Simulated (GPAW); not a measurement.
# Energy-loss spectra of Be at finite momentum

What would EELS show for Be at finite q?

Program: GPAW 26.7.0. Level of theory: DFT, PBE, plane-wave PAW (GPAW data sets), scalar-relativistic, RPA, finite momentum transfer. Results are calculated unless marked as measured.

## (1) Set-up

Symmetry: P6_3/mmc, No. 194, hexagonal system. The conventional cell has a = 2.285 Å, b = 2.285 Å, c = 3.584 Å, α = 90.00°, β = 90.00°, γ = 120.00°. Nearest to Be lie 12 Be at 2.23 to 2.29 Å.

## (2) Ground state

First the ground state: is it a metal or has it a gap?

This step: DFT, PBE, plane-wave PAW (GPAW data sets), scalar-relativistic, ground state (GPAW 26.7.0).

The input, gs.py:

```python
from ase import Atoms
from ase.dft.bandgap import bandgap
from gpaw import GPAW, PW, FermiDirac

atoms = Atoms(['Be', 'Be'],
              cell=[[2.285300000000, 0.000000000000, 0.000000000000],
                    [-1.142650000000, 1.979127855300, 0.000000000000],
                    [0.000000000000, 0.000000000000, 3.584200000000]],
              scaled_positions=[[0.666666666700, 0.333333333300, 0.750000000000],
                                [0.333333333300, 0.666666666700, 0.250000000000]],
              pbc=[True, True, True])
atoms.calc = GPAW(mode=PW(500), xc='PBE', kpts={'size': (15, 15, 8), 'gamma': True},
                  occupations=FermiDirac(0.05), maxiter=150, txt='gs.txt')
print('energy (eV)', atoms.get_potential_energy())
print('Fermi level (eV)', atoms.calc.get_fermi_level())
print('valence electrons', atoms.calc.get_number_of_electrons())
print('gap (eV)', bandgap(atoms.calc, output=None)[0])
print('direct gap (eV)', bandgap(atoms.calc, direct=True, output=None)[0])
atoms.calc.write('gs.gpw')
```

Run with:

```
> OMP_NUM_THREADS=1 python gs.py
```

Numbers of over 12 decimals in the logs are rounded to 6 here.

The log of the run:

```text
__  _  _
 | _ |_)|_||  |
 |__||  | ||/\| - 26.7.0

Versions:
  Python: 3.12.14
  ASE:    3.29.0
  Numpy:  2.5.5
  Scipy:  1.18.1
  Libxc:  7.0.0

Input parameters:
  mode=PW(ecut=500.0),
  kpts=MonkhorstPack(size=(15, 15, 8), gamma=True),
  maxiter=150,
  occupations=Occupations(name='fermi-dirac', width=0.05, fixmagmom=False),
  xc=XC(name='PBE')

Diagonalizing LCAO Hamiltonian
Converting LCAO to pw mode

          Be
[...]
|          0 |        -3.945 |     2.000 |
|          1 |         2.962 |     2.000 |
|          2 |         8.406 |     0.000 |
|          3 |        22.949 |     0.000 |
|          4 |        22.949 |     0.000 |
|          5 |        25.822 |     0.000 |
|          6 |        25.822 |     0.000 |

No gap
No difference between direct/indirect transitions

--- standard output ---
energy (eV) -7.397834
Fermi level (eV) 7.608037
valence electrons 4.0
gap (eV) 0.0
direct gap (eV) 0.0
[key lines of the parts left out:]
Converged in 7 steps
Free energy:      -7.398435
dipole moment: (0.000003, 0.000005, 0.000009)  # |e|*Ang
```

The job ended after 10 s (1 thread of Arm Neoverse V1, shared host; peak memory 0.13 GiB).

This step gave:

- energy: -7.398 eV
- Fermi energy: 7.608 eV
- electrons: 4

There are states at the Fermi level within the smearing, so the occupations stay smeared.

## (3) Bands for the response

The response needs many more empty bands than the density does.

This step: DFT, PBE, plane-wave PAW (GPAW data sets), scalar-relativistic, bands at fixed density (GPAW 26.7.0).

The input, nscf.py:

```python
from ase.dft.bandgap import bandgap
from gpaw import GPAW, FermiDirac

calc = GPAW('gs.gpw').fixed_density(kpts={'size': (24, 24, 13), 'gamma': True}, nbands=25, convergence={'bands': 19},
                                    occupations=FermiDirac(0.05), txt='nscf.txt')
print('gap (eV)', bandgap(calc, output=None)[0])
print('direct gap (eV)', bandgap(calc, direct=True, output=None)[0])
print('top band over the Fermi level (eV)', min(calc.get_eigenvalues(kpt=k)[18] for k in range(len(calc.get_ibz_k_points()))) - calc.get_fermi_level())
calc.write('full.gpw', mode='all')
```

Run with:

```
> OMP_NUM_THREADS=1 python nscf.py
```

The log of the run:

```text
Diagonalizing LCAO Hamiltonian
Converting LCAO to pw mode
convergence criteria:
- Maximum integral of absolute [eigenst]ate change: 4e-08 eV^2 / valence electron
maximum number of iterations: 150

SCF iterations
|iter     |      energy | eigst |  dens |
|iter:   1||             | +3.54 |       |
|iter:   2||             | +1.79 |       |
|iter:   3||             | -0.68 |       |
|iter:   4||             | -2.58 |       |
|iter:   5||             | -4.67 |       |
|iter:   6||             | -6.30 |       |
|iter:   7||             | -7.17 |       |
|iter:   8||             | -7.90c|       |
SCF steps: 8
  __  _  _
 | _ |_)|_||  |
 |__||  | ||/\| - 26.7.0

Versions:
  Python: 3.12.14
  ASE:    3.29.0
  Numpy:  2.5.5
  Scipy:  1.18.1
  Libxc:  7.0.0

Input parameters:
  mode=PW(ecut=500.0),
  convergence={'bands': 19},
  gpts=array([12, 12, 20]),
  kpts=MonkhorstPack(size=(24, 24, 13), gamma=True),
  maxiter=150,
  nbands=25,
  occupations=Occupations(name='fermi-dirac', width=0.05, fixmagmom=False),
  parallel={},
  xc=XC(name='PBE')

--- standard output ---
gap (eV) 0.0
direct gap (eV) 0.0
top band over the Fermi level (eV) 35.284170
```

It took 95 s on 1 thread; peak memory 0.28 GiB.

## (4) Loss at finite momentum

At finite momentum transfer the loss function −Im 1/ε shows plasmons and single-particle transitions.

This step: DFT, PBE, plane-wave PAW (GPAW data sets), scalar-relativistic, RPA, finite momentum transfer (GPAW 26.7.0).

The input, eels.py:

```python
import numpy as np
from gpaw.response.df import DielectricFunction

df = DielectricFunction('full.gpw', frequencies={'type': 'nonlinear', 'domega0': 0.03, 'omega2': 8},
                        ecut=60,
                        eta=0.2,
                        nbands=19,
                        txt='df.txt')
for i, q_c in enumerate([[0.0416666667, 0.0000000000, 0.0000000000], [0.0833333333, 0.0000000000, 0.0000000000], [0.1666666667, 0.0000000000, 0.0000000000], [0.2083333333, 0.0000000000, 0.0000000000], [0.2500000000, 0.0000000000, 0.0000000000], [0.2916666667, 0.0000000000, 0.0000000000], [0.3750000000, 0.0000000000, 0.0000000000]]):
    df.get_eels_spectrum(xc='RPA', q_c=np.array(q_c), filename=f'eels_{i}.csv')
```

Run with:

```
> OMP_NUM_THREADS=1 python eels.py
```

The log of the run:

```text
Using integrator: PointIntegrator
NonLinearFrequencyDescriptor(from 0.000 to 64.819 eV, 497 points)
Nonperiodic BCs:  [False False False]
Using integrator: PointIntegrator
NonLinearFrequencyDescriptor(from 0.000 to 64.819 eV, 497 points)
Nonperiodic BCs:  [False False False]
Using integrator: PointIntegrator

Calculating chi0 body with:
    Ground state adapter containing:
    Number of spins: 1
    Number of kpoints: 7488
    Number of irreducible kpoints: 715
    Number of completely occupied states: 1
    Number of partially occupied states: 4

    Linear response parametrization:
    q_c: [0.0416666667, 0.0, 0.0]
    Number of frequency points: 497
    Planewave cutoff: 60.0
    Number of bands: 19
    Number of planewaves: 23
    Broadening (eta): 0.2

Integrating chi0 body.

Symmetries of q_c:
    Direct symmetries (Uq -> q): 2
    Indirect symmetries (TUq -> q): 0
In total 2 allowed symmetries.

3900 groups of equivalent kpoints. 47.916667% reduction.

Integral kind: spectral function
```

Wall time 3.3 min (1 thread); peak memory 0.17 GiB.

Numbers from this step:

| Quantity | Value |
| --- | --- |
| centre of weight of the strongest loss peak in the window | 18.98 eV |

The loss function −Im 1/ε(q,E) has structure finer than the step of the table below, so its rows give means over 2 eV, whole bins alone (the curve runs from 0 to 35.3 eV). Peaks (eV: height): q = 0.13 Å⁻¹ 19.1: 3.50; q = 0.26 Å⁻¹ 19.3: 3.45; q = 0.53 Å⁻¹ 19.6: 3.35; q = 0.66 Å⁻¹ 18.9: 3.10, 21.0: 2.82; q = 0.79 Å⁻¹ 19.0: 2.68, 20.3: 2.78.

The momentum lies along (0.87, 0.50, 0.00); shown as far as the bands summed reach, 35 eV; sum at mesh points, not converged in k. The loss function −Im 1/ε(q,E) by energy loss; means over each step:

```
energy loss (eV)  q = 0.13 Å⁻¹  q = 0.26 Å⁻¹  q = 0.53 Å⁻¹  q = 0.66 Å⁻¹  q = 0.79 Å⁻¹  q = 0.93 Å⁻¹  q = 1.19 Å⁻¹
               2        0.0420        0.0261        0.0183        0.0185        0.0189        0.0189        0.0179
               4        0.0579        0.0595        0.0511        0.0505        0.0516        0.0512        0.0456
               6        0.0770        0.0777        0.0861        0.0937         0.100         0.103         0.104
               8         0.121         0.121         0.124         0.124         0.138         0.161         0.187
              10         0.193         0.190         0.178         0.192         0.192         0.192         0.210
              12         0.366         0.348         0.293         0.270         0.275         0.283         0.285
              14         0.846         0.785         0.600         0.510         0.419         0.388         0.414
              16          1.67          1.60          1.31          1.13         0.943         0.761         0.546
              18          3.11          3.03          2.67          2.41          2.10          1.78          1.19
              20          3.11          3.13          3.05          2.76          2.48          1.99          1.34
              22          1.77          1.79          2.00          2.15          2.24          2.21          1.42
              24         0.911         0.934          1.14          1.36          1.53          1.74          1.75
              26         0.466         0.525         0.608         0.734         0.869          1.13          1.69
              28         0.294         0.302         0.365         0.400         0.480         0.580          1.03
              30         0.182         0.183         0.184         0.196         0.208         0.229         0.397
              32        0.0819        0.0826        0.0943         0.108         0.120         0.143         0.218
              34        0.0508        0.0522        0.0623        0.0702        0.0807        0.0956         0.148
```

## (5) Loss with ALDA

ALDA on top of RPA lets exchange and correlation respond too.

This step: DFT, PBE, plane-wave PAW (GPAW data sets), scalar-relativistic, linear-response TDDFT with the ALDA kernel, finite momentum transfer (GPAW 26.7.0).

eels.py: that of step 4 with these lines changed.

```diff
@@ -9,2 +9,2 @@
 for i, q_c in enumerate([[0.0416666667, 0.0000000000, 0.0000000000], [0.0833333333, 0.0000000000, 0.0000000000], [0.1666666667, 0.0000000000, 0.0000000000], [0.2083333333, 0.0000000000, 0.0000000000], [0.2500000000, 0.0000000000, 0.0000000000], [0.2916666667, 0.0000000000, 0.0000000000], [0.3750000000, 0.0000000000, 0.0000000000]]):
-    df.get_eels_spectrum(xc='RPA', q_c=np.array(q_c), filename=f'eels_{i}.csv')
+    df.get_eels_spectrum(xc='ALDA', q_c=np.array(q_c), filename=f'eels_{i}.csv')
```

Run with:

```
> OMP_NUM_THREADS=1 python eels.py
```

The log of the run:

```text
Using integrator: PointIntegrator
NonLinearFrequencyDescriptor(from 0.000 to 64.819 eV, 497 points)
Nonperiodic BCs:  [False False False]
Using integrator: PointIntegrator
NonLinearFrequencyDescriptor(from 0.000 to 64.819 eV, 497 points)
Nonperiodic BCs:  [False False False]
Using integrator: PointIntegrator

Calculating chi0 body with:
    Ground state adapter containing:
    Number of spins: 1
    Number of kpoints: 7488
    Number of irreducible kpoints: 715
    Number of completely occupied states: 1
    Number of partially occupied states: 4

    Linear response parametrization:
    q_c: [0.0416666667, 0.0, 0.0]
    Number of frequency points: 497
    Planewave cutoff: 60.0
    Number of bands: 19
    Number of planewaves: 23
    Broadening (eta): 0.2

Integrating chi0 body.

Symmetries of q_c:
    Direct symmetries (Uq -> q): 2
    Indirect symmetries (TUq -> q): 0
In total 2 allowed symmetries.

3900 groups of equivalent kpoints. 47.916667% reduction.

Integral kind: spectral function
```

It took 3.3 min on 1 thread; peak memory 0.18 GiB.

Numbers from this step:

```
centre of weight of the strongest loss peak in the window : 19.08 eV
```

The loss function −Im 1/ε(q,E) has structure finer than the step of the table below, so its rows give means over 1 eV, whole bins alone (the curve runs from 0 to 35.3 eV). Peaks (eV: height): q = 0.13 Å⁻¹ 19.1: 3.79; q = 0.26 Å⁻¹ 19.3: 3.77; q = 0.53 Å⁻¹ 19.4: 3.63; q = 0.66 Å⁻¹ 18.9: 3.41, 20.8: 2.95; q = 0.79 Å⁻¹ 19.0: 2.97, 20.3: 3.01.

The momentum lies along (0.87, 0.50, 0.00); shown as far as the bands summed reach, 35 eV; sum at mesh points, not converged in k. Table of loss function −Im 1/ε(q,E) by energy loss; means over each step:

| energy loss (eV) | q = 0.13 Å⁻¹ | q = 0.26 Å⁻¹ | q = 0.53 Å⁻¹ | q = 0.66 Å⁻¹ | q = 0.79 Å⁻¹ | q = 0.93 Å⁻¹ | q = 1.19 Å⁻¹ |
| --- | --- | --- | --- | --- | --- | --- | --- |
| 1 | 0.0157 | 0.00923 | 0.00794 | 0.00788 | 0.00815 | 0.00838 | 0.00830 |
| 2 | 0.0431 | 0.0238 | 0.0189 | 0.0196 | 0.0200 | 0.0205 | 0.0210 |
| 3 | 0.0570 | 0.0508 | 0.0309 | 0.0325 | 0.0341 | 0.0344 | 0.0330 |
| 4 | 0.0571 | 0.0579 | 0.0529 | 0.0526 | 0.0544 | 0.0533 | 0.0520 |
| 5 | 0.0574 | 0.0644 | 0.0750 | 0.0777 | 0.0805 | 0.0859 | 0.0804 |
| 6 | 0.0740 | 0.0753 | 0.0904 | 0.0999 | 0.107 | 0.112 | 0.123 |
| 7 | 0.101 | 0.0969 | 0.0969 | 0.116 | 0.138 | 0.156 | 0.172 |
| 8 | 0.117 | 0.120 | 0.125 | 0.124 | 0.152 | 0.181 | 0.230 |
| 9 | 0.141 | 0.139 | 0.163 | 0.170 | 0.160 | 0.183 | 0.237 |
| 10 | 0.187 | 0.184 | 0.177 | 0.198 | 0.219 | 0.214 | 0.245 |
| 11 | 0.249 | 0.248 | 0.232 | 0.235 | 0.245 | 0.258 | 0.268 |
| 12 | 0.341 | 0.330 | 0.292 | 0.276 | 0.306 | 0.316 | 0.339 |
| 13 | 0.523 | 0.496 | 0.404 | 0.363 | 0.336 | 0.389 | 0.405 |
| 14 | 0.805 | 0.747 | 0.619 | 0.517 | 0.457 | 0.422 | 0.504 |
| 15 | 1.09 | 1.08 | 0.916 | 0.810 | 0.679 | 0.568 | 0.558 |
| 16 | 1.53 | 1.47 | 1.31 | 1.19 | 1.03 | 0.855 | 0.645 |
| 17 | 2.43 | 2.31 | 1.91 | 1.71 | 1.53 | 1.36 | 0.888 |
| 18 | 3.27 | 3.21 | 2.90 | 2.67 | 2.43 | 2.16 | 1.47 |
| 19 | 3.69 | 3.66 | 3.51 | 3.31 | 2.76 | 2.19 | 1.97 |
| 20 | 3.45 | 3.47 | 3.35 | 2.85 | 2.67 | 2.31 | 1.46 |
| 21 | 2.53 | 2.55 | 2.43 | 2.72 | 2.52 | 2.41 | 1.26 |
| 22 | 1.74 | 1.78 | 1.98 | 2.06 | 2.26 | 2.21 | 1.67 |
| 23 | 1.22 | 1.22 | 1.46 | 1.58 | 1.70 | 1.87 | 1.75 |
| 24 | 0.818 | 0.824 | 0.958 | 1.19 | 1.36 | 1.55 | 1.77 |
| 25 | 0.563 | 0.601 | 0.797 | 0.803 | 1.04 | 1.21 | 1.63 |
| 26 | 0.400 | 0.475 | 0.510 | 0.630 | 0.726 | 0.970 | 1.46 |
| 27 | 0.309 | 0.313 | 0.403 | 0.461 | 0.550 | 0.649 | 1.17 |
| 28 | 0.264 | 0.259 | 0.322 | 0.346 | 0.418 | 0.489 | 0.783 |
| 29 | 0.211 | 0.243 | 0.248 | 0.270 | 0.268 | 0.317 | 0.447 |
| 30 | 0.155 | 0.153 | 0.154 | 0.164 | 0.194 | 0.196 | 0.334 |
| 31 | 0.106 | 0.0951 | 0.120 | 0.119 | 0.136 | 0.177 | 0.254 |
| 32 | 0.0781 | 0.0819 | 0.0886 | 0.108 | 0.116 | 0.128 | 0.192 |
| 33 | 0.0581 | 0.0592 | 0.0709 | 0.0812 | 0.100 | 0.115 | 0.164 |
| 34 | 0.0507 | 0.0512 | 0.0612 | 0.0679 | 0.0775 | 0.0916 | 0.138 |

The centre of weight of the strongest loss peak goes from 19.0 to 19.1 eV, at about the same cost with the bands' step included (this step alone took 3.3 min, against 3.3 min).

## (6) Results

```json
{
  "centre of weight of the strongest loss peak in the window (loss at finite momentum, q = 0.13 per Å)": "19.0 eV",
  "centre of weight of the strongest loss peak in the window (loss with ALDA, q = 0.13 per Å)": "19.1 eV"
}
```

**Reading.** The centre of weight of the loss peak changes by under 1 % in “loss with ALDA”. At q = 0.13 Å⁻¹ the loss function has distinct maxima near 19.1 eV. Loss with ALDA: the centre of weight of the main loss peak, taken over the points above half height, moves from 19.1 eV at q = 0.13 Å⁻¹ to 20.0 eV at 0.79 Å⁻¹. Heights and fine structure depend on the k-mesh and the broadening typed. The window ends at 35 eV, and stronger loss can lie above it. 

[Machine, clock and banner lines and Python warnings are left out of the logs.]

[Logs are printed without paths, hosts, clocks, repeated set-up lines and the standing remarks that a program may print on its own settings, such as how far it seeks lower states.]

[Hosts, paths, dates, database ids (printed as entryN), source tags and the programs' standing remarks are cut or masked in the printed files.]
